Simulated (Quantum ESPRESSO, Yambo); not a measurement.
# Excitons of PbSe (Clausthalite): kernels and approximations, part 2 of 3

Aim: the absorption spectrum of PbSe (Clausthalite) with electron-hole interaction, and what each part of the kernel does.

Quantum ESPRESSO 7.5 and Yambo 5.3.0; PBE and many-body steps on it, plane waves. Known limits of the many-body steps: not at the basis limit; model gap, bands may invert with spin-orbit coupling; mesh may overstate the screening; no spin-orbit coupling; coarse k mesh; bindings not settled in the k mesh.

So far. Step 4 (Screening and self-energy, 4×4×4 mesh, 204 bands …): The gap on the mesh goes from 0.30 eV to 0.40 eV, a correction of +0.10 eV. Step 5 (Excitons): The lowest state lies at 0.398 eV, 0.001 eV under the direct gap.

### 6. Levels from G0W0

This step: Bethe-Salpeter equation on PBE with G0W0 levels, plane waves, norm-conserving pseudopotentials.

bse4.in reads:

```
optics
bss
bse
em1s
dipoles
rim_cut
RandQpts= 1000000
RandGvec= 1 RL
Chimod= "HARTREE"
BSKmod= "SEX"
BSEmod= "resonant"
BSSmod= "d"
BSENGexx= 30 Ry
BSENGBlk= 6 Ry
% BSEQptR
 1 | 1 |
%
% BSEBands
 21 | 29 |
%
% BEnRange
 0 | 4 | eV
%
% BDmRange
 0.1 | 0.1 | eV
%
BEnSteps= 81
% BLongDir
 1 | 0 | 0 |
%
% BndsRnXs
 1 | 107 |
%
NGsBlkXs= 6 Ry
% LongDrXs
 1 | 1 | 1 |
%
KfnQPdb= "E < ./gw1/ndb.QP"
WRbsWF
```

Started as:

```sh
OMP_NUM_THREADS=1 mpirun -n 8 yambo -F bse4.in -J bse4,bse3_W -C bse4 > bse4.log
```

What it wrote:

```text
 Yambo, version 5.3.0

 [02] CORE Variables Setup
 =========================

  [... cell, symmetries and grids as in the set-up ...]

  [02.05] Energies & Occupations
  ==============================

  [X] === General ===
  [X] Electronic Temperature                        :  0.000000  0.000000 [eV K]
  [X] Bosonic    Temperature                        :  0.000000  0.000000 [eV K]
  [X] Finite Temperature mode                       : no
  [X] El. density                                   :  0.80221E+24 [cm-3]
  [X] Fermi Level                                   :  10.89615 [eV]

  [X] === Gaps and Widths ===
  [X] Conduction Band Min                           :  0.297510 [eV]
  [X] Valence Band Max                              :  0.000000 [eV]
  [X] Filled Bands                                  :  23
  [X] Empty Bands                                   :   24  204
  [X] Direct Gap                                    :  0.297510 [eV]
  [X] Direct Gap localized at k                     :  3
  [X] Indirect Gap                                  :  0.297510 [eV]
  [X] Indirect Gap between kpts                     :  3  3
  [X] Last valence band width                       :  3.231584 [eV]
  [X] 1st conduction band width                     :  4.417137 [eV]

 [03] Transferred momenta grid and indexing
 ==========================================

 IBZ Q-points                                      :   8
 BZ  Q-points                                      :   64

 K/Q-points units:
 rlu = crystal or reduced units; cc = cartesian coordinates; iku = interal k-units

 Q [1]          [rlu]:  0.000000  0.000000  0.000000
 Q [2]          [rlu]: -0.51579E-17 -0.51579E-17  0.25000
 Q [3]          [rlu]:  0.10316E-16  0.10316E-16 -0.50000
[...]
[K+QP] Valence Band Max                           :  0.000000 [eV]
  [K+QP] Filled Bands                               :  23
  [K+QP] Empty Bands                                :   24  204
  [K+QP] Direct Gap                                 :  0.398614 [eV]
  [K+QP] Direct Gap localized at k                  :  3
  [K+QP] Indirect Gap                               :  0.398614 [eV]
  [K+QP] Indirect Gap between kpts                  :  3  3
  [K+QP] Last valence band width                    :  3.540283 [eV]
  [K+QP] 1st conduction band width                  :  4.700252 [eV]

  [coarse-grid] Minimum Bare Gap        [ev]:  0.297510
  [coarse-grid] Minimum Gap Correction  [ev]:  0.101103

  Eqp @ K [1]
  -207.8167 -147.2950 -147.2950 -147.2950 -139.9603  -81.6483  -81.6483  -81.6483
  -47.46550 -47.46550 -47.46356 -47.46356 -47.46356 -17.05659 -17.05659 -17.05659
  -17.05271 -17.05271 -13.81078  -6.52384  -2.09328  -2.09329  -2.09327   5.09887
[...]
Eqp @ K [2]
[...]
Eqp @ K [3]
[...]
Eqp @ K [4]
[...]
Eqp @ K [5]
[...]
[... 2 further k-points ...]
  Eqp @ K [8]
[...]
13.89986  16.21963  16.82044  17.87061  18.49216  18.49216  20.26652  20.53580
   21.39835  21.68998  21.68998  23.28260  23.28260  23.62428  25.90706  25.90706

 [06] Dipoles
 ============

  [06.01] Setup: observables and procedures
  =========================================

  [WARNING] [r,Vnl^pseudo] included in position and velocity dipoles.

  [WARNING] In case H contains other non local terms, these are neglected

 [07] Static Dielectric Matrix
 =============================

    [08.01.05.02] Main kernel loop
    ==============================

    [08.01.05.03] Wave-Function Phases
    ==================================

    [BSE] WF phases found       :  47.39583 [o/o]

   [08.01.06] BSE solver(s) @q1
   ============================

   [SLK-Digonalization]  Pools        :  2
   [SLK-Digonalization]  BLACS grid   :  2  2

   [08.01.07] Diago Solver @q1
   ===========================

 [11] Game Over & Game summary
```

This step gave:

- transitions in the window: 1152
- direct gap of the transition levels: 0.3986 eV
- lowest state: 0.3979 eV
- first strong exciton (over a fiftieth of the strongest listed): 0.4010 eV
- binding of the lowest state below the direct gap: 7.29e-4 eV
- Coulomb term of one mesh cell: 0.03192 eV

The binding is 0.023 times the screened Coulomb term of one mesh cell (0.03 eV), so it is not shown settled.

The lowest state lies at 0.398 eV, 0.001 eV under the direct gap.

The ε₂ has structure finer than the step of the table below, so its rows give means over 0.2 eV, whole bins alone (the curve runs from 0 to 4 eV). Peaks (eV: height): BSE 0.40: 142, 1.90: 92.1, 3.00: 49.0; no electron-hole interaction 0.40: 135, 1.95: 77.7, 3.30: 51.4.

Field along x; broadening 0.1 eV; transition window only. Limits: finite bands, cutoff and mesh; mesh may overstate the screening; no spin-orbit coupling; exciton not shown settled in the k mesh. The ε₂ by photon energy; means over each step:

```csv
photon energy (eV),BSE,no electron-hole interaction
0.2,33.7,32.7
0.4,110,105
0.6,34.6,32.2
0.8,10.1,9.39
1.0,5.61,5.14
1.2,4.79,4.22
1.4,6.06,5.01
1.6,12.4,9.31
1.8,51.4,35.4
2.0,77.7,69.6
2.2,29.2,31.3
2.4,18.9,18.1
2.6,9.99,9.28
2.8,14.0,10.8
3.0,40.3,32.3
3.2,35.5,39.1
3.4,26.9,41.9
3.6,16.0,25.5
3.8,6.69,9.21
```

The program warns that the window of bands cuts a degenerate level, which breaks the symmetry of states and spectrum.

### 7. Triplet (no exchange term)

This step: Bethe-Salpeter equation on PBE with a scissors shift, plane waves, norm-conserving pseudopotentials.

bse5.in, as its differences from bse4.in of step 6:

```diff
@@ -12,3 +12,3 @@
 BSSmod= "d"
-BSENGexx= 30 Ry
+BSENGexx= 1 RL
 BSENGBlk= 6 Ry
@@ -37,3 +37,5 @@
 %
-KfnQPdb= "E < ./gw1/ndb.QP"
+% KfnQP_E
+ 0.101 | 1.0 | 1.0 |
+%
 WRbsWF
```

Started as:

```sh
OMP_NUM_THREADS=1 mpirun -n 8 yambo -F bse5.in -J bse5,bse3_W -C bse5 > bse5.log
```

What it wrote:

```text
 Yambo, version 5.3.0

 [02] CORE Variables Setup
 =========================

  [... cell, symmetries and grids as in the set-up ...]

  [02.05] Energies & Occupations
  ==============================

  [X] === General ===
  [X] Electronic Temperature                        :  0.000000  0.000000 [eV K]
  [X] Bosonic    Temperature                        :  0.000000  0.000000 [eV K]
  [X] Finite Temperature mode                       : no
  [X] El. density                                   :  0.80221E+24 [cm-3]
  [X] Fermi Level                                   :  10.89615 [eV]

  [X] === Gaps and Widths ===
  [X] Conduction Band Min                           :  0.297510 [eV]
  [X] Valence Band Max                              :  0.000000 [eV]
  [X] Filled Bands                                  :  23
  [X] Empty Bands                                   :   24  204
  [X] Direct Gap                                    :  0.297510 [eV]
  [X] Direct Gap localized at k                     :  3
  [X] Indirect Gap                                  :  0.297510 [eV]
  [X] Indirect Gap between kpts                     :  3  3
  [X] Last valence band width                       :  3.231584 [eV]
  [X] 1st conduction band width                     :  4.417137 [eV]

 [03] Transferred momenta grid and indexing
 ==========================================

 IBZ Q-points                                      :   8
 BZ  Q-points                                      :   64

 K/Q-points units:
 rlu = crystal or reduced units; cc = cartesian coordinates; iku = interal k-units

 Q [1]          [rlu]:  0.000000  0.000000  0.000000
 Q [2]          [rlu]: -0.51579E-17 -0.51579E-17  0.25000
 Q [3]          [rlu]:  0.10316E-16  0.10316E-16 -0.50000
[...]
[K+QP] Valence Band Max                           :  0.000000 [eV]
  [K+QP] Filled Bands                               :  23
  [K+QP] Empty Bands                                :   24  204
  [K+QP] Direct Gap                                 :  0.398510 [eV]
  [K+QP] Direct Gap localized at k                  :  3
  [K+QP] Indirect Gap                               :  0.398510 [eV]
  [K+QP] Indirect Gap between kpts                  :  3  3
  [K+QP] Last valence band width                    :  3.231584 [eV]
  [K+QP] 1st conduction band width                  :  4.417137 [eV]

  [coarse-grid] Minimum Bare Gap        [ev]:  0.297510
  [coarse-grid] Minimum Gap Correction  [ev]:  0.101000

  Eqp @ K [1]
  -207.6005 -147.0788 -147.0788 -147.0788 -139.7441  -81.4321  -81.4321  -81.4321
  -47.24929 -47.24929 -47.24736 -47.24736 -47.24736 -16.84039 -16.84039 -16.84039
  -16.83650 -16.83650 -13.59457  -6.30763  -1.87707  -1.87707  -1.87707   4.81565
[...]
Eqp @ K [2]
[...]
Eqp @ K [3]
[...]
Eqp @ K [4]
[...]
Eqp @ K [5]
[...]
[... 2 further k-points ...]
  Eqp @ K [8]
[...]
13.71098  16.03076  16.63157  17.68174  18.30329  18.30329  20.07764  20.34693
   21.20947  21.50110  21.50110  23.09372  23.09372  23.43541  25.71819  25.71819

 [06] Dipoles
 ============

  [06.01] Setup: observables and procedures
  =========================================

  [WARNING] [r,Vnl^pseudo] included in position and velocity dipoles.

  [WARNING] In case H contains other non local terms, these are neglected

 [07] Static Dielectric Matrix
 =============================

    [08.01.05.02] Main kernel loop
    ==============================

    [08.01.05.03] Wave-Function Phases
    ==================================

    [BSE] WF phases found       :  47.39583 [o/o]

   [08.01.06] BSE solver(s) @q1
   ============================

   [SLK-Digonalization]  Pools        :  2
   [SLK-Digonalization]  BLACS grid   :  2  2

   [08.01.07] Diago Solver @q1
   ===========================

 [11] Game Over & Game summary
```

The lowest triplet lies at 0.370 eV; without spin-orbit coupling triplets are dark, so no spectrum is read.

The program warns that the window of bands cuts a degenerate level, which breaks the symmetry of states and spectrum.

### 8. Beyond Tamm-Dancoff

bse6.in, as its differences from bse5.in of step 7:

```diff
@@ -10,5 +10,5 @@
 BSKmod= "SEX"
-BSEmod= "resonant"
+BSEmod= "coupling"
 BSSmod= "d"
-BSENGexx= 1 RL
+BSENGexx= 30 Ry
 BSENGBlk= 6 Ry
```

Started as:

```sh
OMP_NUM_THREADS=1 mpirun -n 8 yambo -F bse6.in -J bse6,bse3_W -C bse6 > bse6.log
```

What it wrote:

```text
 Yambo, version 5.3.0

 [02] CORE Variables Setup
 =========================

  [... cell, symmetries and grids as in the set-up ...]

  [02.05] Energies & Occupations
  ==============================

  [X] === General ===
  [X] Electronic Temperature                        :  0.000000  0.000000 [eV K]
  [X] Bosonic    Temperature                        :  0.000000  0.000000 [eV K]
  [X] Finite Temperature mode                       : no
  [X] El. density                                   :  0.80221E+24 [cm-3]
[...]
[WARNING] In case H contains other non local terms, these are neglected

 [07] Static Dielectric Matrix
 =============================

    [08.01.05.02] Main kernel loop
    ==============================

    [08.01.05.03] Wave-Function Phases
    ==================================

    [BSE] WF phases found       :  47.39583 [o/o]

   [08.01.06] BSE solver(s) @q1
   ============================

   [SLK-Digonalization]  Pools        :  2
   [SLK-Digonalization]  BLACS grid   :  2  2

   [08.01.07] Diago Solver @q1
   ===========================

   [WARNING] Parallel non-herm diag not yet implemented. Switching to LK

 [11] Game Over & Game summary
```

This step gave:

```
transitions in the window                                      : 1152
direct gap of the transition levels                            : 0.3985 eV
lowest state                                                   : 0.3964 eV
first strong exciton (over a fiftieth of the strongest listed) : 0.3971 eV
binding of the lowest state below the direct gap               : 0.002153 eV
Coulomb term of one mesh cell                                  : 0.03192 eV
```

The binding is 0.067 times the screened Coulomb term of one mesh cell (0.03 eV), so it is not shown settled.

The lowest state lies at 0.396 eV, 0.002 eV under the direct gap.

The ε₂ has structure finer than the step of the table below, so its rows give means over 0.2 eV, whole bins alone (the curve runs from 0 to 4 eV). Peaks (eV: height): BSE 0.40: 131, 1.80: 111, 2.75: 47.2; no electron-hole interaction 0.40: 133, 1.85: 94.0, 3.05: 59.2.

Field along x; broadening 0.1 eV; transition window only. Limits: finite bands, cutoff and mesh; mesh may overstate the screening; no spin-orbit coupling; exciton not shown settled in the k mesh. The ε₂ by photon energy; means over each step:

```csv
photon energy (eV),BSE,no electron-hole interaction
0.2,28.6,28.7
0.4,101,103
0.6,30.0,30.7
0.8,8.48,8.49
1.0,4.98,4.73
1.2,5.16,4.52
1.4,9.05,7.16
1.6,31.6,21.4
1.8,91.2,78.0
2.0,31.7,36.5
2.2,18.4,18.3
2.4,12.0,11.8
2.6,19.1,14.6
2.8,39.3,36.0
3.0,37.2,46.6
3.2,21.0,40.2
3.4,9.90,16.1
3.6,4.55,6.49
3.8,7.52,9.66
```

The program warns that the window of bands cuts a degenerate level, which breaks the symmetry of states and spectrum.

### 9. Finite momentum (q 2)

bse7.in reads:

```
optics
bss
bse
em1s
dipoles
rim_cut
RandQpts= 1000000
RandGvec= 1 RL
Chimod= "HARTREE"
BSKmod= "SEX"
BSEmod= "resonant"
BSSmod= "d"
BSENGexx= 30 Ry
BSENGBlk= 6 Ry
% BSEQptR
 2 | 2 |
%
% BSEBands
 21 | 29 |
%
% BEnRange
 0 | 3 | eV
%
% BDmRange
 0.1 | 0.1 | eV
%
BEnSteps= 61
% BLongDir
 1 | 0 | 0 |
%
% BndsRnXs
 1 | 107 |
%
NGsBlkXs= 6 Ry
% LongDrXs
 1 | 1 | 1 |
%
% KfnQP_E
 0.101 | 1.0 | 1.0 |
%
WRbsWF
```

Started as:

```sh
OMP_NUM_THREADS=1 mpirun -n 8 yambo -F bse7.in -J bse7,bse3_W -C bse7 > bse7.log
```

What it wrote:

```text
 Yambo, version 5.3.0

 [02] CORE Variables Setup
 =========================

  [... cell, symmetries and grids as in the set-up ...]

  [02.05] Energies & Occupations
  ==============================

  [X] === General ===
  [X] Electronic Temperature                        :  0.000000  0.000000 [eV K]
  [X] Bosonic    Temperature                        :  0.000000  0.000000 [eV K]
  [X] Finite Temperature mode                       : no
  [X] El. density                                   :  0.80221E+24 [cm-3]
[...]
=========================================

  [WARNING] [r,Vnl^pseudo] included in position and velocity dipoles.

  [WARNING] In case H contains other non local terms, these are neglected

 [07] Static Dielectric Matrix
 =============================

    [08.01.05.02] Main kernel loop
    ==============================

    [08.01.05.03] Wave-Function Phases
    ==================================

    [BSE] WF phases found       :  47.39583 [o/o]

   [08.01.06] BSE solver(s) @q2
   ============================

   [SLK-Digonalization]  Pools        :  2
   [SLK-Digonalization]  BLACS grid   :  2  2

   [08.01.07] Diago Solver @q2
   ===========================

 [11] Game Over & Game summary
```

This step gave:

| Item | Value |
| --- | --- |
| transitions in the window | 1152 |
| lowest state | 1.441 eV |
| first strong exciton (over a fiftieth of the strongest listed) | 1.441 eV |

The lowest state lies at 1.441 eV.

The program warns that the window of bands cuts a degenerate level, which breaks the symmetry of states and spectrum.

### 10. Finite momentum (q 3)

bse8.in, as its differences from bse7.in of step 9:

```diff
@@ -15,3 +15,3 @@
 % BSEQptR
- 2 | 2 |
+ 3 | 3 |
 %
```

Started as:

```sh
OMP_NUM_THREADS=1 mpirun -n 8 yambo -F bse8.in -J bse8,bse3_W -C bse8 > bse8.log
```

What it wrote:

```text
 Yambo, version 5.3.0

 [02] CORE Variables Setup
 =========================

  [... cell, symmetries and grids as in the set-up ...]

  [02.05] Energies & Occupations
  ==============================

  [X] === General ===
  [X] Electronic Temperature                        :  0.000000  0.000000 [eV K]
  [X] Bosonic    Temperature                        :  0.000000  0.000000 [eV K]
  [X] Finite Temperature mode                       : no
  [X] El. density                                   :  0.80221E+24 [cm-3]
[...]
=========================================

  [WARNING] [r,Vnl^pseudo] included in position and velocity dipoles.

  [WARNING] In case H contains other non local terms, these are neglected

 [07] Static Dielectric Matrix
 =============================

    [08.01.05.02] Main kernel loop
    ==============================

    [08.01.05.03] Wave-Function Phases
    ==================================

    [BSE] WF phases found       :  47.39583 [o/o]

   [08.01.06] BSE solver(s) @q3
   ============================

   [SLK-Digonalization]  Pools        :  2
   [SLK-Digonalization]  BLACS grid   :  2  2

   [08.01.07] Diago Solver @q3
   ===========================

 [11] Game Over & Game summary
```

This step gave:

- transitions in the window: 1152
- lowest state: 2.258 eV
- first strong exciton (over a fiftieth of the strongest listed): 2.749 eV

The lowest state lies at 2.258 eV.

The program warns that the window of bands cuts a degenerate level, which breaks the symmetry of states and spectrum.

### 11. RPA with local fields (no direct term)

bse9.in reads:

```
optics
bss
bse
em1s
dipoles
rim_cut
RandQpts= 1000000
RandGvec= 1 RL
Chimod= "HARTREE"
BSKmod= "HARTREE"
BSEmod= "resonant"
BSSmod= "h"
BSENGexx= 30 Ry
BSENGBlk= 6 Ry
% BSEQptR
 1 | 1 |
%
% BSEBands
 21 | 29 |
%
% BEnRange
 0 | 5 | eV
%
% BDmRange
 0.1 | 0.1 | eV
%
BEnSteps= 101
% BLongDir
 1 | 0 | 0 |
%
% BndsRnXs
 1 | 107 |
%
NGsBlkXs= 6 Ry
% LongDrXs
 1 | 1 | 1 |
%
% KfnQP_E
 0.101 | 1.0 | 1.0 |
%
BSHayTrs= -0.02
```

Started as:

```sh
OMP_NUM_THREADS=1 mpirun -n 8 yambo -F bse9.in -J bse9,bse3_W -C bse9 > bse9.log
```

What it wrote:

```text
 Yambo, version 5.3.0

 [02] CORE Variables Setup
 =========================

  [... cell, symmetries and grids as in the set-up ...]

  [02.05] Energies & Occupations
  ==============================

  [X] === General ===
  [X] Electronic Temperature                        :  0.000000  0.000000 [eV K]
  [X] Bosonic    Temperature                        :  0.000000  0.000000 [eV K]
  [X] Finite Temperature mode                       : no
  [X] El. density                                   :  0.80221E+24 [cm-3]
[...]
=============================================

   [BSE] Exchange components :  1139

   [08.01.06] Main kernel loop
   ===========================

  [08.02] BSE solver(s) @q1
  =========================

  [08.03] Haydock Solver in the optics basis @q1 using the hermitian scheme
  =========================================================================

  Accuracy (requested)      : -0.020000 [o/o]

  [WARNING] [EPS_extend] Possible inaccuracy in the EPS prolungation

  [WARNING] [EPS_extend] Possible inaccuracy in the EPS prolungation

  [WARNING] [EPS_extend] Possible inaccuracy in the EPS prolungation
  Iterations                :   37

 [11] Game Over & Game summary
```

This step gave:

```
transitions in the window           : 1152
direct gap of the transition levels : 0.3985 eV
```

Field along x; broadening 0.1 eV; transition window only. Limits: finite bands, cutoff and mesh; mesh may overstate the screening; no spin-orbit coupling. ε₂ against photon energy; read off at these points:

```csv
photon energy (eV),BSE,no electron-hole interaction
0.00,7.55,8.46
0.15,16.4,19.3
0.25,34.0,42.6
0.40,128,135
0.55,52.6,41.8
0.70,16.6,14.5
0.80,10.1,9.17
0.95,6.29,6.00
1.10,5.10,5.05
1.20,5.07,5.14
1.35,6.17,6.47
1.50,9.97,10.8
1.60,17.0,19.1
1.75,58.9,68.0
1.85,94.0,94.4
1.90,75.3,72.9
2.05,23.3,22.7
2.15,17.0,17.3
2.30,23.8,17.6
2.45,11.6,10.0
2.55,10.6,11.0
2.70,20.7,25.3
2.85,32.8,36.8
2.95,28.8,35.7
3.10,54.7,57.9
3.25,32.1,34.7
3.40,18.4,14.5
3.50,9.50,8.35
3.65,5.94,6.02
3.80,7.37,9.07
3.90,13.5,15.2
4.05,16.0,15.7
4.10,18.5,15.2
4.20,13.2,9.53
4.30,6.12,4.90
4.45,3.32,3.17
4.60,3.50,4.43
4.75,8.43,9.19
4.85,7.08,4.60
5.00,2.67,2.05
```

The program warns that the window of bands cuts a degenerate level, which breaks the symmetry of states and spectrum.

(Part 2 of 3 ends here.)

[Paths, hosts, dates, memory and timing lines, banners, echoed tables and standing remarks are left out of the program output.]

[Logs are printed without paths, hosts, clocks, repeated set-up lines and the standing remarks that a program may print on its own settings, such as how far it seeks lower states.]

[Runs of the session that timed out or met a known fault of the program may be left out.]

[Hosts, paths, dates, database ids (printed as entryN), source tags and the programs' standing remarks are cut or masked in the printed files.]
